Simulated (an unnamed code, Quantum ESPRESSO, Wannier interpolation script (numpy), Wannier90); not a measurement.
# Spin Hall response of CdAg, part 2 of 2

How well does CdAg turn a charge current into a spin current?

Quantum ESPRESSO and Wannier90; PBE, plane waves, spinors with spin–orbit coupling; Wannier interpolation.

So far. Step 2 (Self-consistent run): The run, held to time reversal, converged; its Fermi energy lies at 16.48 eV on this program's zero.

### Step 7. Check of the interpolation

Level of this step: PBE plane-wave DFT on spinors with spin-orbit coupling, PseudoDojo norm-conserving fully relativistic potentials; Wannier interpolation (Wannier90).

Before any sum the model is held against the path.

w.win

```
(the same file with)
geninterp = true
```

Launch:

```bash
> OMP_NUM_THREADS=1 postw90.x w > geninterp.out
```

The program printed:

```text
[excerpt: banners, tables of k-points and intermediate centres left out]
                                    SYSTEM
                                    ------
                              Lattice Vectors (Ang)
                    a_1     1.510705   0.872206   4.783389
                    a_2    -1.510705   0.872206   4.783389
                    a_3     0.000000  -1.744412   4.783389
                   Unit Cell Volume:      37.81686  (Ang^3)
                        Reciprocal-Space Vectors (Ang^-1)
                    b_1     2.079554   1.200631   0.437848
                    b_2    -2.079554   1.200631   0.437848
                    b_3    -0.000000  -2.401263   0.437848
 *----------------------------------------------------------------------------*
 |   Site       Fractional Coordinate          Cartesian Coordinate (Ang)     |
 +----------------------------------------------------------------------------+
 | cd   1   0.50000   0.50000   0.50000   |    0.00000   0.00000   7.17508    |
 | ag   1   0.00000   0.00000   0.00000   |    0.00000   0.00000   0.00000    |
 *----------------------------------------------------------------------------*
 *-------------------------------- POSTW90 -----------------------------------*
 |  Number of Wannier Functions               :                36             |
 |  Number of electrons per state             :                 1             |
 |  Scissor shift applied to conduction bands :             0.000             |
 |  Number of valence bands                   :       not defined             |
 |  Fermi energy (eV)                         :             0.000             |
 |  Output verbosity (1=low, 5=high)          :                 1             |
 |  Timing Level (1=low, 5=high)              :                 1             |
[... cut ...]
 *----------------------------------------------------------------------------*
 *----------------------------------------------------------------------------*
 *------------------------Generic Band Interpolation--------------------------*
 |  Compute Properties at given k-points      :                 T             |
 |  Calculate band gradients                  :                 F             |
 |  Write data into a single file             :                 T             |
 *----------------------------------------------------------------------------*
 *---------------------------------- K-MESH ----------------------------------*
 +----------------------------------------------------------------------------+
 |                    Distance to Nearest-Neighbour Shells                    |
 |                    ------------------------------------                    |
 |          Shell             Distance (Ang^-1)          Multiplicity         |
 |          -----             -----------------          ------------         |
 +----------------------------------------------------------------------------+
 | The b-vectors are chosen automatically                                     |
 | The following shells are used:                       1,  2                 |
 +----------------------------------------------------------------------------+
 |                        Shell   # Nearest-Neighbours                        |
 |                        -----   --------------------                        |
 |                          1               2                                 |
 |                          2               6                                 |
 +----------------------------------------------------------------------------+
 | Completeness relation is fully satisfied [Eq. (B1), PRB 56, 12847 (1997)]  |
 +----------------------------------------------------------------------------+
 |                  b_k Vectors (Ang^-1) and Weights (Ang^2)                  |
 |                  ----------------------------------------                  |
 |            No.         b_k(x)      b_k(y)      b_k(z)        w_b           |
 |            ---        --------------------------------     --------        |
 +----------------------------------------------------------------------------+
 |                           b_k Directions (Ang^-1)                          |
 |                           -----------------------                          |
 |            No.           x           y           z                         |
 |            ---        --------------------------------                     |
 +----------------------------------------------------------------------------+
 Reading restart information from file w.chk :
 written on   at 22:44:24 ... done
 *---------------------------------------------------------------------------*
 |                      Generic Band Interpolation routines                  |
 *---------------------------------------------------------------------------*
 |                                All done.                                  |
 *---------------------------------------------------------------------------*
 *===========================================================================*
 *===========================================================================*
 All done: postw90 exiting
```

Wannier model against the run's bands. Electronic bands along the path, in eV, zero at the Fermi level; # counts the bands kept:

```csv
point,#11,#12,#13,#14,#15,#16,#17,#18
Γ,-3.87,-3.87,-1.49,-1.49,1.42,1.42,15.50,15.50
halfway,-3.91,-3.91,-3.63,-3.63,5.25,5.25,16.06,16.06
T,-4.17,-4.17,-3.96,-3.96,11.47,11.47,11.58,11.58
halfway,-3.55,-3.54,-3.35,-3.34,8.36,8.36,9.18,9.18
H2,0.90,0.91,1.64,1.65,1.87,1.88,2.35,2.36
halfway,1.06,1.07,1.44,1.44,1.76,1.76,3.61,3.61
H0,0.91,0.91,1.64,1.65,1.88,1.88,2.36,2.37
halfway,-0.69,-0.69,-0.17,-0.17,5.17,5.17,5.29,5.29
L,-1.77,-1.76,-0.91,-0.91,3.89,3.89,4.51,4.51
halfway,-4.01,-4.00,0.29,0.30,3.13,3.13,8.47,8.48
Γ,-3.87,-3.87,-1.49,-1.49,1.42,1.42,15.50,15.50
```

The same for DFT:

```csv
point,#11,#12,#13,#14,#15,#16,#17,#18
Γ,-3.87,-3.87,-1.49,-1.49,1.42,1.42,13.44,13.44
T,-4.17,-4.17,-3.96,-3.96,8.99,8.99,9.36,9.36
H2,0.80,0.80,1.43,1.43,1.56,1.56,2.34,2.34
H0,0.80,0.80,1.43,1.43,1.56,1.56,2.34,2.34
L,-1.60,-1.60,-0.71,-0.71,3.69,3.69,4.20,4.20
Γ,-3.87,-3.87,-1.49,-1.49,1.42,1.42,13.44,13.44
```

This step gave:

```
miss along the path near the Fermi energy, r.m.s.  : 0.1279 eV
miss along the path near the Fermi energy, largest : 0.2524 eV
```

### Step 8. Interpolation on dense meshes

The spin Berry curvature peaks sharply where spin–orbit coupling splits states near the Fermi energy, so the sum is repeated on finer meshes, and a temperature smooths the occupation step.

A script takes Wannier90's subspace and gauge as they are, with no iterations of its own, and reads the exact spin matrices. Pairs of states closer than 0.02 eV are damped in the spin and orbital sums (the key broadening serves the optics alone). Meshes are rounded to multiples of the Wannier mesh, and the results are averaged over the point group, which imposes its zeros and equalities. 

berry.in

```
seed = w
model = wannier90
reduce_mesh = true
fermi_energy = 16.47776
temperature = 300
threads = 2
electrons = 23
meshes = 15 15 15  35 35 35  50 50 50
outer_window = 6.37 52.47
frozen_window = 6.37 19.48
broadening = 0.1
```

Launch:

```bash
> python berry.py berry.in
```

The program printed:

```text
Wannier interpolation of Berry-phase quantities

 bands 74, functions 36, k-points 125 (5 5 5), neighbours 8
 states in the outer window: 66 to 72; frozen: 24 to 26
 subspace: Omega_I = 25.6563 A^2 [...]; least singular value of the projections 2.58e-01; [...]; share on the trial orbitals 0.9879
 total spread 33.6063 A^2
   n      centre (A)                     spread (A^2)
   1    0.6182   -0.1912    7.3139     1.0679
   2    0.3114   -0.5119    7.5399     1.1742
   3    0.0703   -0.1123    6.5413     1.1546
   4    0.1820   -0.2118    6.5602     1.1885
   5   -0.6685   -0.1268    7.2536     1.0664
   6   -0.7100   -0.0884    7.2558     1.1489
[...]
sums are averaged over 24 operations of the point group (12 with time reversal)
 Fermi level of the model for 23 electrons at 300 K: 16.4573 eV (-20 meV from the typed one)
 model ready after 9 s

 anomalous Hall conductivity at the Fermi level (S/cm)
   mesh            T = 0: yz          zx          xy    |  T: yz          zx          xy       seconds   points summed
   15   15   15          0.0         0.0         0.0  |         0.0         0.0         0.0       5.1      3375
   35   35   35          0.0         0.0         0.0  |         0.0         0.0         0.0       8.0      5500
   50   50   50          0.0         0.0         0.0  |         0.0         0.0         0.0      20.8     14500
 mesh 15 15 15: spin Hall z:xy x:yz y:zx      26.9      56.7      50.0; orbital    -505.2    -514.3     -82.7; Nernst   0.000   0.000   0.000
 mesh 35 35 35: spin Hall z:xy x:yz y:zx      33.9      64.9      91.6; orbital    -473.7    -513.4     -32.2; Nernst   0.000   0.000   0.000
 mesh 50 50 50: spin Hall z:xy x:yz y:zx      28.3      68.0      90.2; orbital    -515.3    -515.2     -77.3; Nernst   0.000   0.000   0.000
 largest part removed by the averaging on the shifted mesh 15 15 15 (noise of model and mesh): ahc 1, shc 20, ohc 71

 at the Fermi level, T = 300 K: states below 23.007, density of states 0.531 /eV a cell
[...]
plasma energies xx yy zz (eV):    8.947    8.947    8.761
[...]
spin Hall conductivity ((hbar/e) S/cm); rows current, columns field
   x         2.1        0.0        0.0
             0.0       -2.1       68.0
             0.0      -90.2        0.0
   y         0.0       -2.1      -68.0
            -2.1        0.0        0.0
            90.2        0.0        0.0
   z         0.0       28.3        0.0
           -28.3        0.0        0.0
             0.0        0.0        0.0
 orbital (atom-centred) Hall conductivity ((hbar/e) S/cm); rows current, columns field
   x        62.1        0.0        0.0
             0.0      -62.1     -515.2
             0.0       77.3        0.0
   y         0.0      -62.1      515.2
           -62.1        0.0        0.0
           -77.3        0.0        0.0
   z         0.0     -515.3        0.0
           515.3        0.0        0.0
             0.0        0.0        0.0
[...]
done after 43 s
```

Wall time 43 s (2 threads); peak memory 0.56 GiB; 81 s of CPU time.

The model misses the run's bands near the Fermi energy by more than 50 meV r.m.s. or 400 meV, so its sums are not taken as properties.

This step gave:

```yaml
least_singular_value_of_the_projections: 0.2583
miss_along_the_path_near_the_fermi_energy_r_m_s: 0.1279 eV
miss_along_the_path_near_the_fermi_energy_largest: 0.2524 eV
```

### Step 9. Spin Hall conductivity by postw90

postw90 gives one component by its own formula, as a check of size and sign.

w.win

```
(the same file with)
berry = true
berry_task = shc
shc_method = qiao
berry_kmesh = 15 15 15
shc_alpha = 3
shc_beta = 1
shc_gamma = 2
kubo_adpt_smr = false
kubo_smr_fixed_en_width = 0.1
fermi_energy_min = 15.4778
fermi_energy_max = 17.4778
fermi_energy_step = 0.1
```

Launch:

```bash
> OMP_NUM_THREADS=1 mpirun -n 2 postw90.x w > shc.out
```

The program printed:

```text
[excerpt: banners, tables of k-points and intermediate centres left out]
                                    SYSTEM
                                    ------
                              Lattice Vectors (Ang)
                    a_1     1.510705   0.872206   4.783389
                    a_2    -1.510705   0.872206   4.783389
                    a_3     0.000000  -1.744412   4.783389
                   Unit Cell Volume:      37.81686  (Ang^3)
                        Reciprocal-Space Vectors (Ang^-1)
                    b_1     2.079554   1.200631   0.437848
                    b_2    -2.079554   1.200631   0.437848
                    b_3    -0.000000  -2.401263   0.437848
 *----------------------------------------------------------------------------*
 |   Site       Fractional Coordinate          Cartesian Coordinate (Ang)     |
 +----------------------------------------------------------------------------+
 | cd   1   0.50000   0.50000   0.50000   |    0.00000   0.00000   7.17508    |
 | ag   1   0.00000   0.00000   0.00000   |    0.00000   0.00000   0.00000    |
 *----------------------------------------------------------------------------*
 *-------------------------------- POSTW90 -----------------------------------*
 |  Number of Wannier Functions               :                36             |
 |  Number of electrons per state             :                 1             |
 |  Scissor shift applied to conduction bands :             0.000             |
 |  Number of valence bands                   :       not defined             |
 |  Fermi energy     :      21 steps from   15.478 to   17.478 eV             |
 |  Output verbosity (1=low, 5=high)          :                 1             |
 |  Timing Level (1=low, 5=high)              :                 1             |
[... cut ...]
 +----------------------------------------------------------------------------+
 | Completeness relation is fully satisfied [Eq. (B1), PRB 56, 12847 (1997)]  |
 +----------------------------------------------------------------------------+
 |                  b_k Vectors (Ang^-1) and Weights (Ang^2)                  |
 |                  ----------------------------------------                  |
 |            No.         b_k(x)      b_k(y)      b_k(z)        w_b           |
 |            ---        --------------------------------     --------        |
 +----------------------------------------------------------------------------+
 |                           b_k Directions (Ang^-1)                          |
 |                           -----------------------                          |
 |            No.           x           y           z                         |
 |            ---        --------------------------------                     |
 +----------------------------------------------------------------------------+
 Reading restart information from file w.chk :
 written on   at 22:44:24 ... done
 Reading overlaps from w.mmn in get_AA_R
 Reading spin matrices from w.spn in get_SS_R : Created
 Reading spin matrices from w.spn in get_SHC_R : Created
 Reading overlaps from w.mmn in get_SHC_R
 Properties calculated in module  b e r r y
   * Spin Hall Conductivity
     Qiao's SHC (Phys.Rev.B 98.214402)
     Fermi energy scan
 Calculation started
   k-points       wall      diff
 Interpolation grid: 15 15 15
 Using fixed smearing
       fixed smearing width    0.100 eV
 Output data files related to Spin Hall conductivity:
   * w-shc-fermiscan.dat
 All done: postw90 exiting
```

T = 0 K, mesh [15, 15, 15]. Spin Hall conductivity, y:zx against shift of the Fermi energy, zero at the Fermi energy typed for the model:

```csv
shift of the Fermi energy (eV),"spin Hall conductivity, y:zx ((hbar/e) S/cm)"
-1.000,96.1
-0.900,99.9
-0.800,81.8
-0.700,71.9
-0.600,62.4
-0.500,82.8
-0.400,78.5
-0.300,67.4
-0.200,53.9
-0.100,49.5
0.000,33.2
0.100,26
0.200,20.6
0.300,19.6
0.400,18.5
0.500,-0.8
0.600,-8
0.700,16.3
0.800,22.7
0.900,9.4
1.000,0.8
```

The scan is centred on the Fermi energy typed for the model. At zero temperature and on this coarse mesh it is a rough check.

### Step 10. What came out

```
Hall conductivities : none obtained
```

What this shows: No Hall value is taken from this chain: the model missed its limits, as told above.

[Logs and program files are shortened in this print: banners, set-up blocks, solver, clock and traceback lines can be left out without a mark of their own.]

[Logs are printed without paths, hosts, clocks, repeated set-up lines and the standing remarks that a program may print on its own settings, such as how far it seeks lower states.]

[Hosts, paths, dates, database ids (printed as entryN), source tags and the programs' standing remarks are cut or masked in the printed files.]

[Where a cell is said to come from a database of computed structures, the database is the Materials Project.]

[Lattice constants of own cells that a recipe calls measured were typed without a cited source.]

[This study's Quantum ESPRESSO runs used version 7.5.]
